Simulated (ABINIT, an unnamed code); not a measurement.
# AlN (P6_3mc): elastic constants by linear response

Aim: elastic and dielectric response of AlN (P6_3mc).

Main program and level: ABINIT 10.8.3; DFT LDA, scalar-relativistic, plane waves, PseudoDojo norm-conserving pseudopotentials.

The database entry behind the starting cell differs from later determinations by our own check (inner coordinate u about 0.002 short), so it need not match the best structure at ambient conditions.

## Step 1: Starting point

Symmetry: P6_3mc, No. 186, hexagonal system. The conventional cell has a = 3.113 Å, b = 3.113 Å, c = 4.981 Å, α = 90.00°, β = 90.00°, γ = 120.00°. Nearest to Al lie 4 N at 1.89 Å. Nearest to N lie 4 Al at 1.89 Å. Farther neighbours and most contacts between anions are not listed.

As a file:

```cif
data_structure
_symmetry_space_group_name_H-M 'P6_3mc'
_symmetry_Int_Tables_number 186
_cell_length_a 3.1130
_cell_length_b 3.1130
_cell_length_c 4.9810
_cell_angle_alpha 90.000
_cell_angle_beta 90.000
_cell_angle_gamma 120.000
_cell_volume 41.80
loop_
_atom_site_label
_atom_site_type_symbol
_atom_site_symmetry_multiplicity
_atom_site_Wyckoff_symbol
_atom_site_fract_x
_atom_site_fract_y
_atom_site_fract_z
_atom_site_occupancy
Al1 Al 2 b 0.33333 0.66667 0.00000 1
N1 N 2 b 0.33333 0.66667 0.38000 1
```

## Step 2: A first look

A first run with smearing and empty bands tells whether the crystal has a gap, which decides between fixed occupations and smearing later on.

The database cell was scaled to 100 % of its volume, and the volume is held; all results are those of this cell.

File probe.abi:

```
# ground state
tolvrs 1.0d-08
prtden 1
prtwf 1

# basis, mesh and filling
ecut 51.0
ecutsm 3.0
ngkpt 6 6 4
nshiftk 1
shiftk 0.0 0.0 0.0
istwfk *1
occopt 7
tsmear 0.005
nband 14
nstep 100
diemac 9.0
prtebands 0
prtgsr 0
useylm 1

# cell and atoms
acell 3*1.0 Angstrom
rprim 
    3.112999999 0.0 0.0
    -1.556499999 2.695937081 0.0
    0.0 0.0 4.981
ntypat 2
znucl 13 7
natom 4
typat 1 1 2 2
xred 
    1/3 2/3 0.0
    2/3 1/3 0.5
    1/3 2/3 0.3800000000
    2/3 1/3 0.8800000000
pp_dirpath "./pseudo"
pseudos "Al.upf, N.upf"
```

Started as:

```console
$ OMP_NUM_THREADS=1 mpirun -n 8 abinit probe.abi > probe.log
```

Numbers of over 12 decimals in the logs are rounded to 6 here.

probe.abo, the main output file:

```text
[banners, grids, parts of the stress and lines that vanish by symmetry left out]
- input  file    -> probe.abi
- output file    -> probe.abo
- root for input  files -> probei
[...]
Symmetries : space group P6_3 m c (#186); Bravais hP (primitive hexag.)
[...]
mpw =        4962          nfft =      102400          nkpt =          21
[...]
== DATASET  1 ==================================================================
[...]
cutoff_energies: {ecut:  51.0, pawecutdg:  -1.0, }
[...]
ETOT  1  -25.344977792367    -2.534E+01 8.616E-02 1.740E+03
 ETOT  2  -25.360680843743    -1.570E-02 2.458E-02 1.706E+03
 ETOT  3  -25.685271399045    -3.246E-01 5.248E-02 3.143E+00
 ETOT  4  -25.686522356275    -1.251E-03 1.719E-02 2.229E-01
 ETOT  5  -25.686553659888    -3.130E-05 2.454E-03 3.704E-03
 ETOT  6  -25.686554341127    -6.812E-07 2.529E-03 3.320E-04
 ETOT  7  -25.686554414860    -7.373E-08 2.971E-04 3.786E-06
 ETOT  8  -25.686554415712    -8.525E-10 2.602E-04 1.953E-07
 ETOT  9  -25.686554415754    -4.167E-11 4.397E-04 2.884E-09
 At SCF step    9       vres2   =  2.88E-09 < tolvrs=  1.00E-08 =>converged.
[...]
sigma(1 1)=  2.17980469E-04  sigma(3 2)=  0.00000000E+00
  sigma(2 2)=  2.17980469E-04  sigma(3 1)=  0.00000000E+00
  sigma(3 3)=  1.58589262E-04  sigma(2 1)= -4.79103124E-13
[...]
convergence: {deltae: -4.167E-11, res2:  2.884E-09, residm:  4.397E-04, diffor: null, }
etotal    :  -2.56865544E+01
[...]
sigma(1 1)=  2.17980469E-04  sigma(3 2)=  0.00000000E+00
  sigma(2 2)=  2.17980469E-04  sigma(3 1)=  0.00000000E+00
  sigma(3 3)=  1.58589262E-04  sigma(2 1)= -4.79103124E-13
[...]
- sigma(1 1)=  6.41320681E+00  sigma(3 2)=  0.00000000E+00
- sigma(2 2)=  6.41320682E+00  sigma(3 1)=  0.00000000E+00
- sigma(3 3)=  4.66585718E+00  sigma(2 1)= -1.40957006E-08
[...]
fcart      6.4080985676E-28  4.7567795557E-28 -2.2424098678E-03
           strten      2.1798046892E-04  2.1798046914E-04  1.5858926206E-04
================================================================================

[key lines of the parts left out:]
pressure_GPa:  -5.8308E+00
```

Elapsed: 14 s, on 8 MPI ranks of Arm Neoverse N1, shared host; 1.8 min of CPU time.

Read from the output:

```
volume per atom   : 10.45 Å³
pressure          : -5.831 GPa
gap on the k-mesh : 4.255 eV
```

A gap of 4.3 eV opens on this mesh, so the crystal is taken as an insulator.

## Step 3: Relaxing the cell and atoms

The volume is held at its measured value; what symmetry leaves free is relaxed.

File relax.abi:

```
# relaxation
ionmov 2
optcell 3
dilatmx 1.08
ntime 40
tolmxf 1.0d-05
tolvrs 1.0d-14
prtwf 0
prtden 0
chksymtnons 0

# basis, mesh and filling
ecut 51.0
ecutsm 3.0
ngkpt 9 9 4
nshiftk 1
shiftk 0.0 0.0 0.0
istwfk *1
occopt 1
nband 8
nstep 100
diemac 9.0
prtebands 0
prtgsr 0
useylm 1

# cell and atoms
acell 3*1.0 Angstrom
rprim 
    3.112999999 0.0 0.0
    -1.556499999 2.695937081 0.0
    0.0 0.0 4.981
ntypat 2
znucl 13 7
natom 4
typat 1 1 2 2
xred 
    1/3 2/3 0.0
    2/3 1/3 0.5
    1/3 2/3 0.3800000000
    2/3 1/3 0.8800000000
pp_dirpath "./pseudo"
pseudos "Al.upf, N.upf"
```

Started as:

```console
$ OMP_NUM_THREADS=1 mpirun -n 8 abinit relax.abi > relax.log
```

relax.abo, the main output file:

```text
[banners, grids, parts of the stress and lines that vanish by symmetry left out]
- input  file    -> relax.abi
- output file    -> relax.abo
- root for input  files -> relaxi
[...]
Symmetries : space group P6_3 m c (#186); Bravais hP (primitive hexag.)
[...]
mpw =        6207          nfft =      145800          nkpt =          36
[...]
== DATASET  1 ==================================================================
[...]
cutoff_energies: {ecut:  51.0, pawecutdg:  -1.0, }
[...]
ETOT  1  -25.364541495172    -2.536E+01 2.356E-01 1.981E+03
 ETOT  2  -25.486044333305    -1.215E-01 6.357E-04 1.482E+03
 ETOT  3  -25.684894479719    -1.989E-01 2.014E-03 1.473E+01
 ETOT  4  -25.686576874778    -1.682E-03 2.146E-05 2.324E-01
 ETOT  5  -25.686606036408    -2.916E-05 3.777E-07 3.731E-04
[...]
At SCF step   11       vres2   =  6.89E-15 < tolvrs=  1.00E-14 =>converged.
[...]
sigma(1 1)=  2.18139139E-04  sigma(3 2)=  0.00000000E+00
  sigma(2 2)=  2.18139139E-04  sigma(3 1)=  0.00000000E+00
  sigma(3 3)=  1.57867120E-04  sigma(2 1)= -4.79132310E-13
[...]
convergence: {deltae: -3.979E-13, res2:  6.888E-15, residm:  1.359E-15, diffor: null, }
etotal    :  -2.56866061E+01
[...]
ETOT  1  -25.686609423392    -2.569E+01 2.975E-03 3.391E-01
[...]
At SCF step    9       vres2   =  2.46E-15 < tolvrs=  1.00E-14 =>converged.
[...]
sigma(1 1)=  2.06637393E-04  sigma(3 2)=  0.00000000E+00
  sigma(2 2)=  2.06637393E-04  sigma(3 1)=  0.00000000E+00
  sigma(3 3)=  1.80996109E-04  sigma(2 1)= -4.76998994E-13
[...]
convergence: {deltae: -3.730E-13, res2:  2.456E-15, residm:  2.457E-16, diffor: null, }
etotal    :  -2.56866361E+01
[...]
ETOT  1  -25.686615366954    -2.569E+01 3.384E-07 3.903E-01
[...]
At SCF step    9       vres2   =  3.78E-15 < tolvrs=  1.00E-14 =>converged.
[...]
sigma(1 1)=  1.95898892E-04  sigma(3 2)=  0.00000000E+00
  sigma(2 2)=  1.95898892E-04  sigma(3 1)=  0.00000000E+00
  sigma(3 3)=  2.02221244E-04  sigma(2 1)= -4.75007704E-13
[...]
convergence: {deltae:  9.237E-14, res2:  3.780E-15, residm:  2.128E-16, diffor: null, }
etotal    :  -2.56866465E+01
[...]
ETOT  1  -25.686646403167    -2.569E+01 2.495E-08 7.390E-03
[...]
At SCF step    9       vres2   =  4.35E-16 < tolvrs=  1.00E-14 =>converged.
[...]
sigma(1 1)=  1.95848844E-04  sigma(3 2)=  0.00000000E+00
  sigma(2 2)=  1.95848844E-04  sigma(3 1)=  0.00000000E+00
  sigma(3 3)=  2.02536579E-04  sigma(2 1)= -4.74998249E-13
[...]
convergence: {deltae: -1.670E-13, res2:  4.355E-16, residm:  1.867E-19, diffor: null, }
etotal    :  -2.56866470E+01
[...]
ETOT  1  -25.686640257661    -2.569E+01 2.694E-06 9.467E-02
[...]
At SCF step    9       vres2   =  6.23E-15 < tolvrs=  1.00E-14 =>converged.
[...]
sigma(1 1)=  1.97654221E-04  sigma(3 2)=  0.00000000E+00
  sigma(2 2)=  1.97654222E-04  sigma(3 1)=  0.00000000E+00
  sigma(3 3)=  2.00103539E-04  sigma(2 1)= -4.75332763E-13
[...]
convergence: {deltae: -3.837E-13, res2:  6.228E-15, residm:  2.294E-18, diffor: null, }
etotal    :  -2.56866483E+01
[...]
ETOT  1  -25.686648305452    -2.569E+01 1.943E-10 2.522E-04
[...]
At SCF step    8       vres2   =  2.12E-15 < tolvrs=  1.00E-14 =>converged.
[...]
sigma(1 1)=  1.98362237E-04  sigma(3 2)=  0.00000000E+00
  sigma(2 2)=  1.98362237E-04  sigma(3 1)=  0.00000000E+00
  sigma(3 3)=  1.98860032E-04  sigma(2 1)= -4.75464426E-13
[...]
convergence: {deltae:  1.101E-13, res2:  2.116E-15, residm:  2.453E-18, diffor: null, }
etotal    :  -2.56866483E+01
[...]
ETOT  1  -25.686648321223    -2.569E+01 2.577E-11 4.006E-05
[...]
ETOT  7  -25.686648324265     1.883E-13 2.143E-17 1.580E-14
 ETOT  8  -25.686648324265     2.238E-13 7.199E-19 1.326E-16
 At SCF step    8       vres2   =  1.33E-16 < tolvrs=  1.00E-14 =>converged.
[...]
sigma(1 1)=  1.98532461E-04  sigma(3 2)=  0.00000000E+00
  sigma(2 2)=  1.98532461E-04  sigma(3 1)=  0.00000000E+00
  sigma(3 3)=  1.98539452E-04  sigma(2 1)= -4.75496356E-13
[...]
convergence: {deltae:  2.238E-13, res2:  1.326E-16, residm:  7.199E-19, diffor: null, }
etotal    :  -2.56866483E+01
[...]
At Broyd/MD step   7, gradients are converged :
[...]
sigma(1 1)=  1.98532461E-04  sigma(3 2)=  0.00000000E+00
  sigma(2 2)=  1.98532461E-04  sigma(3 1)=  0.00000000E+00
  sigma(3 3)=  1.98539452E-04  sigma(2 1)= -4.75496356E-13
[...]
- sigma(1 1)=  5.84102667E+00  sigma(3 2)=  0.00000000E+00
- sigma(2 2)=  5.84102668E+00  sigma(3 1)=  0.00000000E+00
- sigma(3 3)=  5.84123235E+00  sigma(2 1)= -1.39895858E-08
[...]
fcart      0.0000000000E+00  2.5388078698E-27  7.6342807098E-07
           strten      1.9853246122E-04  1.9853246144E-04  1.9853945200E-04
================================================================================

[key lines of the parts left out:]
pressure_GPa:  -5.8411E+00
Total energy (etotal) [Ha]= -2.56866483242650E+01
```

Elapsed: 1.8 min, on 8 MPI ranks.

Relaxation path:

```
step  energy less that of the first step (eV)  largest force (eV/Å)  volume (Å³)
   1                                   0.0000                0.1141        41.80
   2                                  -0.0008                0.0641        41.80
   3                                  -0.0011                0.0144        41.80
   4                                  -0.0011                0.0101        41.80
   5                                  -0.0011                0.0015        41.80
   6                                  -0.0011                0.0006        41.80
   7                                  -0.0011                0.0000        41.80
```

```
conventional cell, symmetrised  before  after  change
                         a (Å)   3.113  3.111  -0.1 %
                         b (Å)   3.113  3.111  -0.1 %
                         c (Å)   4.981  4.988  +0.1 %
              volume (Å³/atom)   10.45  10.45  -0.0 %
```

Final coordinates:

```xyz
4
Lattice="3.1107 0.0000 0.0000 -1.5554 2.6940 0.0000 0.0000 0.0000 4.9883" Properties=species:S:1:pos:R:3 pbc="T T T"
Al    0.0000    1.7960   -0.0036
Al    1.5554    0.8980    2.4906
N     0.0000    1.7960    1.8991
N     1.5554    0.8980    4.3933
```

This step gave:

| Quantity | Value |
| --- | --- |
| pressure | -5.841 GPa |

The volume changes by +0.0 % in this run and stands +0.0 % from the first cell.

## Step 4: Ground state

The response is built on these wavefunctions, so the potential is converged far more tightly than an energy would need. The mesh is shifted off Γ, since shifted meshes converge sums over the zone faster. ecutsm smooths the kinetic energy at the cutoff, which the strain response needs since the basis changes with the cell.

File gs.abi:

```
# ground state
tolvrs 1.0d-16
prtden 1
prtwf 1

# basis, mesh and filling
ecut 51.0
ecutsm 3.0
ngkpt 9 9 4
nshiftk 1
shiftk 0.0 0.0 0.5
istwfk *1
occopt 1
nband 8
nstep 100
diemac 9.0
prtebands 0
prtgsr 0
useylm 1

# cell and atoms
acell 3*1.0 Angstrom
rprim 
    3.110720837 0.0 0.0
    -1.555360418 2.693963269 0.0
    0.0 0.0 4.988301639
ntypat 2
znucl 13 7
natom 4
typat 1 1 2 2
xred 
    1/3 2/3 -0.0007202130
    2/3 1/3 0.4992797870
    1/3 2/3 0.3807202130
    2/3 1/3 0.8807202130
pp_dirpath "./pseudo"
pseudos "Al.upf, N.upf"
```

Started as:

```console
$ OMP_NUM_THREADS=1 mpirun -n 8 abinit gs.abi > gs.log
```

gs.abo, the main output file:

```text
[banners, grids, parts of the stress and lines that vanish by symmetry left out]
- input  file    -> gs.abi
- output file    -> gs.abo
- root for input  files -> gsi
[...]
Symmetries : space group P6_3 m c (#186); Bravais hP (primitive hexag.)
[...]
mpw =        4940          nfft =      102400          nkpt =          24
[...]
== DATASET  1 ==================================================================
[...]
cutoff_energies: {ecut:  51.0, pawecutdg:  -1.0, }
[...]
ETOT  1  -25.372409549000    -2.537E+01 1.735E-01 1.409E+03
 ETOT  2  -25.479853310333    -1.074E-01 6.525E-04 1.074E+03
 ETOT  3  -25.685060374388    -2.052E-01 2.170E-03 9.629E+00
 ETOT  4  -25.686624775067    -1.564E-03 1.837E-05 1.219E-01
 ETOT  5  -25.686646588114    -2.181E-05 8.378E-07 2.080E-04
[...]
ETOT 12  -25.686646640137    -1.350E-13 3.312E-17 3.769E-15
 ETOT 13  -25.686646640137    -8.171E-14 1.361E-18 7.231E-19
 At SCF step   13       vres2   =  7.23E-19 < tolvrs=  1.00E-16 =>converged.
[...]
sigma(1 1)=  1.98543416E-04  sigma(3 2)=  0.00000000E+00
  sigma(2 2)=  1.98543415E-04  sigma(3 1)=  0.00000000E+00
  sigma(3 3)=  1.98356918E-04  sigma(2 1)= -4.75846534E-13
[...]
convergence: {deltae: -8.171E-14, res2:  7.231E-19, residm:  1.361E-18, diffor: null, }
etotal    :  -2.56866466E+01
[...]
sigma(1 1)=  1.98543416E-04  sigma(3 2)=  0.00000000E+00
  sigma(2 2)=  1.98543415E-04  sigma(3 1)=  0.00000000E+00
  sigma(3 3)=  1.98356918E-04  sigma(2 1)= -4.75846534E-13
[...]
- sigma(1 1)=  5.84134896E+00  sigma(3 2)=  0.00000000E+00
- sigma(2 2)=  5.84134895E+00  sigma(3 1)=  0.00000000E+00
- sigma(3 3)=  5.83586200E+00  sigma(2 1)= -1.39998884E-08
[...]
fcart     -5.4966802725E-28 -1.7983222397E-27 -1.2805378271E-06
           strten      1.9854341551E-04  1.9854341536E-04  1.9835691764E-04
================================================================================

[key lines of the parts left out:]
pressure_GPa:  -5.8395E+00
```

Wall time 11 s (8 MPI ranks); 90 s of CPU time.

This step gave:

```
pressure : -5.840 GPa
```

The cell stands at -5.8 GPa, so the frequencies below are those of a cell under stress.

## Step 5: Empty bands

Empty bands on the ground state's density check that the gap assumed so far is there in this cell.

File gap.abi:

```
# empty bands on the ground state's density
iscf -2
getden_filepath "gso_DEN"
tolwfr 1.0d-12
nbdbuf 2
prtwf 0

# basis, mesh and filling
ecut 51.0
ecutsm 3.0
ngkpt 9 9 4
nshiftk 1
shiftk 0.0 0.0 0.0
istwfk *1
occopt 1
nband 12
nstep 100
diemac 9.0
prtebands 0
prtgsr 0
useylm 1

# cell and atoms
acell 3*1.0 Angstrom
rprim 
    3.110720837 0.0 0.0
    -1.555360418 2.693963269 0.0
    0.0 0.0 4.988301639
ntypat 2
znucl 13 7
natom 4
typat 1 1 2 2
xred 
    1/3 2/3 -0.0007202130
    2/3 1/3 0.4992797870
    1/3 2/3 0.3807202130
    2/3 1/3 0.8807202130
pp_dirpath "./pseudo"
pseudos "Al.upf, N.upf"
```

Started as:

```console
$ OMP_NUM_THREADS=1 mpirun -n 8 abinit gap.abi > gap.log
```

gap.abo, the main output file:

```text
[banners, grids, parts of the stress and lines that vanish by symmetry left out]
- input  file    -> gap.abi
- output file    -> gap.abo
- root for input  files -> gapi
[...]
Symmetries : space group P6_3 m c (#186); Bravais hP (primitive hexag.)
[...]
mpw =        4962          nfft =      102400          nkpt =          36
[...]
== DATASET  1 ==================================================================
[...]
cutoff_energies: {ecut:  51.0, pawecutdg:  -1.0, }
[...]
-outvars: echo values of variables after computation
            acell      1.8897261259E+00  1.8897261259E+00  1.8897261259E+00 Bohr
================================================================================
```

Wall time 13 s (8 MPI ranks).

Read from the output:

| Item | Value |
| --- | --- |
| gap on the k-mesh | 4.240 eV |

In this cell the gap on the mesh is 4.2 eV, direct, so fixed occupations hold.

[end of part 1 of 3]

[Host names and launcher messages were left out of these logs when they were recorded.]

[Logs are printed without paths, hosts, clocks, repeated set-up lines and the standing remarks that a program may print on its own settings, such as how far it seeks lower states.]

[Hosts, paths, dates, database ids (printed as entryN), source tags and the programs' standing remarks are cut or masked in the printed files.]
